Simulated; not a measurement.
# Collinear magnetic orders of NiPt

Aim: find out whether NiPt carries moments, and which collinear order costs least.

Calculated with an electronic-structure code; PBEsol; plane-wave spin-polarised DFT, collinear, PAW, self-consistent single point; PAW set soft_1.

**1. Starting point**

The structure is trigonal, space group R-3m (No. 166). The conventional cell has a = 2.707 Å, b = 2.707 Å, c = 12.689 Å, α = 90.00°, β = 90.00°, γ = 120.00°. Nearest to Ni lie 6 Pt at 2.63 Å and 6 Ni at 2.71 Å. Nearest to Pt lie 6 Ni at 2.63 Å and 6 Pt at 2.71 Å. Farther neighbours are not listed.

**2. Run 1 (ferro +)**

The first start has every moment pointing the same way.

Input file input.yaml:

```yaml
crystal:
  lattice:
    - [1.3535998424, 0.7815012334, 4.2296453483]
    - [-1.3535998424, 0.7815012334, 4.2296453483]
    - [0.0, -1.5630024668, 4.2296453483]
  atoms:
    - { symbol: Ni, position: [0.0, 0.0, 0.0], spin: 1.0 }
    - { symbol: Pt, position: [0.5, 0.5, 0.5] }
magnetization:
  spin_polarized: true
kpoints:
  mp_grid: { grid: [18, 18, 18] }
hamiltonian:
  xc: pbesol
  pseudopotentials: { kind: paw, paw: { folder: soft_1 }, xc_functional: pbe }
scf:
  occupations: { method: fermi_dirac, width: 0.1 }
  lower_state_search: "off"
checkpoint:
  write: ground.run
  compress: false
  write_wavefunctions: false
  write_every: 100000
```

Launch:

```
$ dft run input.yaml --threads 4 --pin off --max-ram 8192MiB --backend cpu --events-out ev --progress --plain --runs-dir out
```

Numbers of over 12 decimals in the logs are rounded to 6 here.

The program printed:

```text
basis.fft_grid_basis auto: the FFT boxes are laid along the combinations [[1, 0, -1], [0, 1, -1], [0, 0, 1]] of the cell's own vectors, 2.707, 2.707 and 4.509 Å long. The dense box has 20×20×32 points. Along the cell's own vectors, as sized, it would have 32×32×32, 2.56 times as many. Of the 12 symmetry operations that the crystal satisfies within crystal.symmetry.tolerance (time reversal apart; of a slab, those that [...]
Engine: dft, x86_64-unknown-linux-gnu
Pseudopotentials: kind: paw
Pseudopotential: Ni, paw, valence charge 18, recommended cutoff 420 eV (normal), soft_1/Ni.paw
Pseudopotential: Pt, paw, valence charge 18, recommended cutoff 420 eV (normal), soft_1/Pt.paw
Functional definition: PBEsol
  exchange = pbesol_x
  correlation = pbesol_c
Crystal: 2 atoms, lattice volume = 26.846 Å³
Basis set: ecut = 420 eV, 537 PW (Γ), FFT grids on a1−a3, a2−a3, a3
Bands: 23, of which v1, the nominal top of the filled ones, is band 18 counted from 1 (17 counted from 0)
Symmetry: 12 space group operations
Space group: R-3m (ITA 166), of the structure as read, at distance tolerance 3.0e-5 Å
Magnetic group: BNS 166.97 (UNI 1327), of the structure as read, at distance tolerance 3.0e-5 Å
k-points: 580 of 5832
Non-local potential: Ni, projectors of the file, l = 0: 3, l = 1: 2, l = 2: 3, l = 3: 1
Non-local potential: Pt, projectors of the file, l = 0: 3, l = 1: 2, l = 2: 2, l = 3: 1
PAW form: soft (Blöchl's): semilocal exchange-correlation on the pseudo side does not see the compensation charge
PAW frozen core: Ni, regenerated for the run's functional, and the local potential with it (the file was generated under x = pbe(κ = 0.804, μ = 0.219515), c = pbe(β = 0.066725))
PAW frozen core: Pt, regenerated for the run's functional, and the local potential with it (the file was generated under x = pbe(κ = 0.804, μ = 0.219515), c = pbe(β = 0.066725))
PAW one-centre angular grid: Ni, 590 points (default); XC on 64 Gauss nodes
PAW one-centre angular grid: Pt, 590 points (default); XC on 64 Gauss nodes
Initial density: superposition of atomic densities (chi_scale 0.1, normalization cell)
Starting moments: Σ|m| = 1 μB on 1 of 2 sites
Initial wavefunctions: pseudopotential atomic-orbital guess
Functional: x = pbesol(κ = 0.804, μ = 0.123457), c = pbesol(β = 0.046)
SCF iter   1: F=—  HF=-18193.895483 eV  |F-HF|=—  |Δ(HF+E_count)|=         —  Δρ=2.16e-1 (↑9.37e-2 ↓2.16e-1)  dr2=3.14e1  dr2_m=1.43e0  M=0.182 μB ∫|m|=0.217 μB  β_m=0.30  ethr=3.10e-3  ⟨swp⟩=4.9  Hψ=100178  notcnv=0
preconditioner: auto → Kerker (q_TF=auto, 2.865 Å⁻¹)  [metal: Δε(μ)=0.001 eV  Ē_g=10.565 eV  σ=0.100 eV  W_gap=0.00  n_scr=14 (ndim 8)  ℏωp=32.1 eV  f_vac=0.000  D(μ)=2.15/eV (n_scr^D=28)]
spin=Collinear: Kerker preconditioning applied to the charge; magnetization (m = ρ↑ − ρ↓) channel mixes plain (no charge-response kernel on spin).
SCF iter   2: F=—  HF=-18191.238886 eV  |F-HF|=—  |Δ(HF+E_count)|=    2.66e0  Δρ=9.51e-2 (↑7.44e-2 ↓9.51e-2)  dr2=3.68e0  dr2_m=3.47e-2  M=0.869 μB ∫|m|=0.897 μB  β_m=1.00  ethr=3.10e-3  ⟨swp⟩=3.0  Hψ=67480  notcnv=0  defer=85
SCF iter   3: F=—  HF=-18190.760485 eV  |F-HF|=—  |Δ(HF+E_count)|=   4.78e-1  Δρ=6.64e-2 (↑2.92e-2 ↓6.64e-2)  dr2=3.24e0  dr2_m=2.58e-1  M=0.552 μB ∫|m|=0.617 μB  β_m=0.30  ethr=3.10e-3  ⟨swp⟩=2.6  Hψ=62724  notcnv=0  defer=49
SCF iter   4: F=—  HF=-18190.568692 eV  |F-HF|=—  |Δ(HF+E_count)|=   1.92e-1  Δρ=6.89e-2 (↑2.92e-2 ↓6.89e-2)  dr2=2.07e0  dr2_m=1.34e-1  M=1.007 μB ∫|m|=1.060 μB  β_m=1.00  ethr=3.10e-3  ⟨swp⟩=2.3  Hψ=43208  notcnv=0  defer=62
SCF iter   5: F=—  HF=-18190.474631 eV  |F-HF|=—  |Δ(HF+E_count)|=   9.41e-2  Δρ=4.31e-2 (↑1.22e-2 ↓4.31e-2)  dr2=5.14e-1  dr2_m=1.62e-1  M=0.768 μB ∫|m|=0.837 μB  β_m=0.30  ethr=3.10e-3  ⟨swp⟩=2.0  Hψ=39791  notcnv=0  defer=82
SCF iter   6: F=—  HF=-18190.461871 eV  |F-HF|=—  |Δ(HF+E_count)|=   1.28e-2  Δρ=1.11e-2 (↑5.17e-3 ↓1.11e-2)  dr2=1.56e-2  dr2_m=1.55e-2  M=0.872 μB ∫|m|=0.939 μB  β_m=1.00  ethr=1.43e-3  ⟨swp⟩=2.0  Hψ=31340  notcnv=0  defer=82
SCF iter   7: F=—  HF=-18190.475691 eV  |F-HF|=—  |Δ(HF+E_count)|=   1.38e-2  Δρ=3.08e-3 (↑3.08e-3 ↓2.06e-3)  dr2=1.26e-3  dr2_m=1.32e-3  M=0.898 μB ∫|m|=0.970 μB  β_m=1.00  ethr=4.32e-5  ⟨swp⟩=1.0  Hψ=33343  notcnv=0  defer=82
SCF iter   8: F=—  HF=-18190.476969 eV  |F-HF|=—  |Δ(HF+E_count)|=   1.28e-3  Δρ=2.05e-3 (↑2.05e-3 ↓1.55e-3)  dr2=1.92e-4  dr2_m=6.85e-4  M=0.917 μB ∫|m|=0.991 μB  β_m=1.00  ethr=3.50e-6  ⟨swp⟩=2.0  Hψ=47854  notcnv=0  defer=82
SCF iter   9: F=—  HF=-18190.477919 eV  |F-HF|=—  |Δ(HF+E_count)|=   9.50e-4  Δρ=1.54e-3 (↑1.54e-3 ↓3.96e-4)  dr2=4.03e-4  dr2_m=1.62e-4  M=0.925 μB ∫|m|=1.003 μB  β_m=1.00  ethr=5.32e-7  ⟨swp⟩=2.0  Hψ=41905  notcnv=0  defer=82
SCF iter  10: F=—  HF=-18190.478863 eV  |F-HF|=—  |Δ(HF+E_count)|=   9.44e-4  Δρ=1.07e-3 (↑1.07e-3 ↓7.07e-4)  dr2=7.30e-5  dr2_m=1.83e-4  M=0.934 μB ∫|m|=1.014 μB  β_m=1.00  ethr=5.32e-7  ⟨swp⟩=2.3  Hψ=43304  notcnv=0  defer=82
[...]
Mixer restart at iter 13: flushing history
spin-set hold released at iteration 13 (site moments contracting): the magnetisation degrees of freedom join the quasi-Newton model from the next iteration; the mixer history was flushed
SCF iter  14: F=—  HF=-18190.480597 eV  |F-HF|=—  |Δ(HF+E_count)|=   3.34e-4  Δρ=7.53e-4 (↑7.53e-4 ↓5.25e-4)  dr2=1.02e-5  dr2_m=9.83e-5  M=0.958 μB ∫|m|=1.043 μB  β_m=0.57  ethr=7.13e-8  ⟨swp⟩=2.0  Hψ=37960  notcnv=0  defer=82
SCF iter  15: F=—  HF=-18190.481349 eV  |F-HF|=—  |Δ(HF+E_count)|=   7.51e-4  Δρ=4.23e-3 (↑8.02e-4 ↓4.23e-3)  dr2=5.18e-3  dr2_m=9.70e-4  M=0.980 μB ∫|m|=1.069 μB  β_m=0.23  ethr=2.84e-8  ⟨swp⟩=2.6  Hψ=51390  notcnv=0  defer=82  recentre
SCF iter  16: F=—  HF=-18190.480969 eV  |F-HF|=—  |Δ(HF+E_count)|=   3.80e-4  Δρ=8.38e-4 (↑7.28e-4 ↓8.38e-4)  dr2=1.92e-5  dr2_m=1.49e-4  M=0.967 μB ∫|m|=1.054 μB  β_m=0.61  ethr=2.84e-8  ⟨swp⟩=2.9  Hψ=52180  notcnv=0  defer=82
SCF iter  17: F=—  HF=-18190.481081 eV  |F-HF|=—  |Δ(HF+E_count)|=   1.12e-4  Δρ=2.05e-4 (↑7.07e-5 ↓2.05e-4)  dr2=1.33e-5  dr2_m=1.42e-6  M=0.977 μB ∫|m|=1.068 μB  β_m=0.74  ethr=2.84e-8  ⟨swp⟩=2.1  Hψ=48564  notcnv=0  defer=82
SCF iter  18: F=—  HF=-18190.481081 eV  |F-HF|=—  |Δ(HF+E_count)|=   7.36e-9  Δρ=1.17e-4 (↑4.12e-5 ↓1.17e-4)  dr2=4.74e-6  dr2_m=4.16e-7  M=0.977 μB ∫|m|=1.069 μB  β_m=0.87  ethr=2.84e-8  ⟨swp⟩=1.0  Hψ=26588  notcnv=0  defer=82
iter 19 met the thresholds in force, and the SCF goes on: an eigenvalue changes by 0.91 meV, over its tolerance of 0.50 meV (output.eigenvalues, Limitations)
SCF iter  19: F=-18190.481081 eV  HF=-18190.481081 eV  |F-HF|=1.53e-8  |Δ(HF+E_count)|=   2.32e-7  Δρ=9.52e-6 (↑4.34e-6 ↓9.52e-6)  dr2=3.84e-8  dr2_m=3.76e-9  M=0.977 μB ∫|m|=1.069 μB  β_m=0.87  ethr=2.78e-10  ⟨swp⟩=2.2  Hψ=75262  notcnv=0
SCF iter  20: F=-18190.481080 eV  HF=-18190.481081 eV  |F-HF|=2.31e-7  |Δ(HF+E_count)|=   2.14e-8  Δρ=2.41e-5 (↑8.74e-6 ↓2.41e-5)  dr2=2.52e-7  dr2_m=1.76e-8  M=0.977 μB ∫|m|=1.069 μB  β_m=0.87  ethr=1.07e-10  ⟨swp⟩=2.0  Hψ=32256  notcnv=0  defer=88  recentre
SCF iter  21: F=-18190.481081 eV  HF=-18190.481081 eV  |F-HF|=8.00e-11  |Δ(HF+E_count)|=   1.35e-8  Δρ=6.19e-7 (↑3.45e-7 ↓6.19e-7)  dr2=1.14e-10  dr2_m=3.30e-11  M=0.977 μB ∫|m|=1.069 μB  ethr=1.07e-10  ⟨swp⟩=1.1  Hψ=63288  notcnv=0
SCF 1 converged in 21 iterations: F = -18190.481081 eV  dr2 = 1.14e-10
  greatest PAW one-centre occupation: 1.001 electrons in one spin orbital (limit 2), on the Ni atom at site 0 (counted from 0), in its partial waves of l = 1
SCF converged after 21 iterations
an eigenvalue changed by more than its tolerance at an iteration that met the thresholds in force, so the SCF went on 1 time: the last check found none over its tolerance
Magnetization: 0.9774 μB (18.4887 up, 17.5113 down)
Absolute magnetization: 1.0695 μB (∫|ρ↑−ρ↓|, with the PAW one-centre terms)
Spin contamination: 0.0199 ħ² per cell (⟨S²⟩ above its minimum at these occupations)
Per-site moments (μB) at R_I (Å): [(0.785766, 1.084761), (0.229460, 1.084761)]
Free energy (F): -18190.481081 eV
Harris-Foulkes:  -18190.481081 eV  (|F-HF|=8.00e-11)
Internal energy: -18190.381040 eV  (E = F + TS)
E sigma→0 (E₀):  -18190.431060 eV
Entropy (-TS):   -0.100041 eV (-50.020 meV/atom)
Fermi energy:    20.155848 eV
--- Per-component energies (eV) ---
  E_band       = -433.364936
  E_kinetic    = 934.291522
  E_local      = -4350.053024  (includes V_loc(G=0)·N_el)
  E_nonlocal   = 93.357095
  E_hartree    = 2111.456733
  E_xc         = -342.447380
  E_vxc        = -415.296615  (∫ρ·V_xc dr)
  E_paw        = -10968.850642  (= ΣΔE_a)
  E_vpaw       = -918.579014  (= ΣTr[D̂ρ^β])
  E_aug_tail   = 0.002007  (compensation charges beyond the density's cutoff)
  E_ewald      = -5668.621671
  E_core_change = 0.484320  (= ΣΔE_core)
  E_smearing   = -0.100041  (= −TS)
  E_closure    = 0.000000  (closes the sum)
  Σ components = -18190.481081   (vs F -18190.481081, Δ=0.00e0)
```

Run time: 13 s. Hardware: 4 threads of Intel Xeon Platinum 8488C (Sapphire Rapids), shared host; peak memory 0.78 GiB; 48 s of CPU time.

Site moment by atom:

| atom | site moment (μB) |
| --- | --- |
| Ni1 | 0.786 |
| Pt2 | 0.229 |

The run ends ferromagnetic, with moments up to 0.786 μB.

**3. Order 2, typed as antiferro q=(0,0,1/2) +−**

Wavevectors q are in fractions of the reciprocal vectors of the first cell as typed.

Opposed moments come next; the k mesh has the same density, so that energies compare.

This order needs a doubled cell of 4 atoms.

input.yaml, the sections that differ from step 2:

```yaml
crystal:
  lattice:
    - [1.3535998424, 0.7815012334, 4.2296453483]
    - [-1.3535998424, 0.7815012334, 4.2296453483]
    - [0.0, -3.1260049336, 8.4592906966]
  atoms:
    - { symbol: Ni, position: [0.0, 0.0, 0.0], spin: 1.0 }
    - { symbol: Ni, position: [0.0, 0.0, 0.5], spin: -1.0 }
    - { symbol: Pt, position: [0.5, 0.5, 0.25] }
    - { symbol: Pt, position: [0.5, 0.5, 0.75] }
kpoints:
  mp_grid: { grid: [18, 18, 9] }
# magnetization, hamiltonian, scf, checkpoint: as in step 2
```

The program printed:

```text
[...]
Crystal: 4 atoms, lattice volume = 53.691 Å³
Basis set: ecut = 420 eV, 1065 PW (Γ), FFT grids on a1−a2, a2, −a1−a2+a3
Bands: 45, of which v1, the nominal top of the filled ones, is band 36 counted from 1 (35 counted from 0)
Symmetry: 4 space group operations
[...]
k-points: 775 of 2916
[...]
Starting moments: Σ|m| = 2 μB on 2 of 4 sites
Starting magnetic order: antiferromagnet; a translation exchanges its spin sublattices: spin-degenerate at every k-point
[...]
SCF iter   1: F=—  HF=-36387.794537 eV  |F-HF|=—  |Δ(HF+E_count)|=         —  Δρ=1.67e-1 (↑1.67e-1 ↓1.67e-1)  dr2=6.27e1  dr2_m=2.90e0  M=0.000 μB ∫|m|=0.287 μB  β_m=0.30  ethr=3.10e-3  ⟨swp⟩=5.5  Hψ=114269  notcnv=0  defer=430
[...]
SCF iter  27: F=-36380.884001 eV  HF=-36380.884001 eV  |F-HF|=9.95e-9  |Δ(HF+E_count)|=  7.79e-10  Δρ=1.94e-6 (↑1.94e-6 ↓1.94e-6)  dr2=1.04e-8  dr2_m=3.67e-11  M=0.000 μB ∫|m|=0.000 μB  ethr=3.03e-11  ⟨swp⟩=1.9  Hψ=98898  notcnv=0
WARN: the starting moments were not kept: the SCF closed with an absolute magnetisation of 8.8e-5 μB, where they sum to 2 μB in size (2 sites). That is at most 0.1 of that sum. Measured as dr2_m measures the in/out step, that magnetisation stands 9.5e-9 eV from none, at or under the dr2_threshold of 1.0e-7 eV: it is no larger than a step whose dr2_m would equal this threshold. The system may hold no moment; this SCF  [...]
SCF 1 converged in 27 iterations: F = -36380.884001 eV  dr2 = 1.04e-8
[...]
SCF converged after 27 iterations
Magnetization: 0.0000 μB (36.0000 up, 36.0000 down)
Absolute magnetization: 0.0001 μB (∫|ρ↑−ρ↓|, with the PAW one-centre terms)
[...]
Per-site moments (μB) at R_I (Å): [(-4.133751051651061e-5, 1.084761), (4.133751051651061e-5, 1.084761), (-4.819447928774952e-16, 1.084761), (4.819448036407184e-16, 1.084761)]
Free energy (F): -36380.884001 eV
[...]
Internal energy: -36380.598296 eV  (E = F + TS)
E sigma→0 (E₀):  -36380.741149 eV
Entropy (-TS):   -0.285705 eV (-71.426 meV/atom)
Fermi energy:    20.080834 eV
[...]
```

Wall time 36 s (4 threads); peak memory 2 GiB.

The site moment vanishes on all atoms.

The run ends non-magnetic by the rule used here (no moment over 0.15 μB; the largest is 0.000), 19.5 meV an atom above the first run in free energy.

**4. Run 3 (antiferro q=(0,1/2,1/2) +−)**

The density is converged from the given moments; the state reached depends on that start.

The cell is doubled to 4 atoms to hold this order.

This run holds the same structure in another cell (b 4.509 → 9.018 Å, c 9.018 → 8.602 Å, α 34.9 → 17.5°, β 34.9 → 30.7°).

input.yaml, the sections that differ from step 3:

```yaml
crystal:
  lattice:
    - [1.3535998424, 0.7815012334, 4.2296453483]
    - [-2.7071996848, 1.5630024668, 8.4592906966]
    - [-1.3535998424, -0.7815012334, 8.4592906966]
  atoms:
    - { symbol: Ni, position: [0.0, 0.0, 0.0], spin: 1.0 }
    - { symbol: Ni, position: [0.0, 0.5, 0.0], spin: -1.0 }
    - { symbol: Pt, position: [0.5, 0.0, 0.5] }
    - { symbol: Pt, position: [0.5, 0.5, 0.5] }
kpoints:
  mp_grid: { grid: [18, 9, 18] }
# magnetization, hamiltonian, scf, checkpoint: as in step 3
```

The program printed:

```text
[...]
Crystal: 4 atoms, lattice volume = 53.691 Å³
Basis set: ecut = 420 eV, 1049 PW (Γ), FFT grids on a1, a2−a3, −2a1+a3
Bands: 45, of which v1, the nominal top of the filled ones, is band 36 counted from 1 (35 counted from 0)
[... 1 set-up line as in the run before ...]
[...]
k-points: 820 of 2916
[...]
Starting moments: Σ|m| = 2 μB on 2 of 4 sites
[...]
Absolute magnetization: 0.2682 μB (∫|ρ↑−ρ↓|, with the PAW one-centre terms)
[...]
Per-site moments (μB) at R_I (Å): [(0.116634, 1.084761), (-0.116634, 1.084761), (-0.00933399, 1.084761), (0.00933399, 1.084761)]
Free energy (F): -36380.884033 eV
[...]
Internal energy: -36380.600382 eV  (E = F + TS)
E sigma→0 (E₀):  -36380.742208 eV
Entropy (-TS):   -0.283651 eV (-70.913 meV/atom)
Fermi energy:    20.081620 eV
[...]
[key lines of the parts left out:]
SCF converged after 24 iterations
Magnetization: 0.0000 μB (36.0000 up, 36.0000 down)
```

Wall time 36 s (4 threads); peak memory 2.1 GiB.

Site moment by atom:

| atom | site moment (μB) |
| --- | --- |
| Ni1 | 0.117 |
| Ni2 | -0.117 |
| Pt3 | -0.009 |
| Pt4 | 0.009 |

The run ends non-magnetic by the rule used here (no moment over 0.15 μB; the largest is 0.117), 19.5 meV an atom above the first run in free energy.

**5. Run 4 (antiferro q=(1/2,1/2,1/2) +−)**

A self-consistent run from these starting moments shows which magnetic state they lead to.

The cell is doubled to 4 atoms to hold this order.

This run holds the same structure in another cell (a 4.509 → 9.018 Å, b 9.018 → 8.602 Å, α 17.5 → 18.1°, β 30.7 → 17.5°, γ 34.9 → 17.5°).

input.yaml, the sections that differ from step 4:

```yaml
crystal:
  lattice:
    - [2.7071996848, 1.5630024668, 8.4592906966]
    - [0.0, 1.5630024668, 8.4592906966]
    - [1.3535998424, -0.7815012334, 8.4592906966]
  atoms:
    - { symbol: Ni, position: [0.0, 0.0, 0.0], spin: 1.0 }
    - { symbol: Ni, position: [0.5, 0.0, 0.0], spin: -1.0 }
    - { symbol: Pt, position: [0.75, 0.5, 0.5] }
    - { symbol: Pt, position: [0.25, 0.5, 0.5] }
kpoints:
  mp_grid: { grid: [9, 18, 18] }
# magnetization, hamiltonian, scf, checkpoint: as in step 4
```

The program printed:

```text
[...]
Crystal: 4 atoms, lattice volume = 53.691 Å³
Basis set: ecut = 420 eV, 1067 PW (Γ), FFT grids on a1−a3, a2−a3, a3
Bands: 45, of which v1, the nominal top of the filled ones, is band 36 counted from 1 (35 counted from 0)
[... 1 set-up line as in the run before ...]
[...]
k-points: 290 of 2916
[...]
Starting moments: Σ|m| = 2 μB on 2 of 4 sites
[...]
Absolute magnetization: 1.0473 μB (∫|ρ↑−ρ↓|, with the PAW one-centre terms)
[...]
Per-site moments (μB) at R_I (Å): [(0.494499, 1.084761), (-0.494499, 1.084761), (-3.770869748891133e-16, 1.084761), (2.0721362087403568e-17, 1.084761)]
Free energy (F): -36380.896043 eV
[...]
Internal energy: -36380.633098 eV  (E = F + TS)
E sigma→0 (E₀):  -36380.764570 eV
Entropy (-TS):   -0.262945 eV (-65.736 meV/atom)
Fermi energy:    20.112732 eV
[...]
[key lines of the parts left out:]
SCF converged after 23 iterations
Magnetization: 0.0000 μB (36.0000 up, 36.0000 down)
```

It took 11 s on 4 threads; peak memory 1 GiB.

The run ends antiferromagnetic, with moments up to 0.494 μB, 16.5 meV an atom above the first run in free energy.

**6. Ranking**

Lowest of the starts tried; no proof of the ground state; «order kept» is no where a typed moment turned over or fell under 0.15 μB. Ranking, by row:

| typed order | final state | order kept | energy over the lowest (meV an atom) | energy (meV a magnetic atom) | largest moment (μB) | net moment (μB a cell) | atoms |
| --- | --- | --- | --- | --- | --- | --- | --- |
| ferro + | ferromagnetic | yes | 0 | 0 | 0.786 | 0.977 | 2 |
| antiferro q=(1/2,1/2,1/2) +- | antiferromagnetic | yes | 16.53 | 33.06 | 0.494 | 0 | 4 |
| antiferro q=(0,1/2,1/2) +- | non-magnetic | no | 19.53 | 39.06 | 0.117 | 0 | 4 |
| antiferro q=(0,0,1/2) +- | non-magnetic | no | 19.54 | 39.08 | 0 | 0 | 4 |

**7. What came out**

```json
{"lowest state found": "ferromagnetic (typed ferro +)", "largest site moment in that state": "0.786 μB", "net moment a cell in that state": "0.98 μB", "next state": "antiferromagnetic, 33.1 meV a magnetic atom higher"}
```

What this shows: Of the runs that finished, the ferromagnetic state from the start «ferro +» lies lowest, with moments up to 0.786 μB, 33 meV a magnetic atom below the next, an antiferromagnetic state. 2 of 4 starts lost or turned typed moments, so their energies belong to the state reached, not the one typed. These are free energies at a smearing of 0.1 eV; extrapolated to zero width the step to the next state is 48.8 meV a magnetic atom.

To bear in mind: Only free energies at a smearing of 0.1 eV are compared; with states at the Fermi level the differences shift at zero width. Only 3 distinct end states were reached, which is no proof of the ground state: further patterns and wavevectors are not in the ranking. The cell is a computed entry of a database, at its computed volume; whether it is the phase that this substance takes at low temperature was not checked, so the results belong to this structure alone. The program's own search for lower states was off in the run that this rests on.

[Logs and program files are shortened in this print: banners, set-up blocks, solver, clock and traceback lines can be left out without a mark of their own.]

[Logs are printed without paths, hosts, clocks, repeated set-up lines and the standing remarks that a program may print on its own settings, such as how far it seeks lower states.]

[Hosts, paths, dates, database ids (printed as entryN), source tags and the programs' standing remarks are cut or masked in the printed files.]

[Where a cell is said to come from a database of computed structures, the database is the Materials Project.]
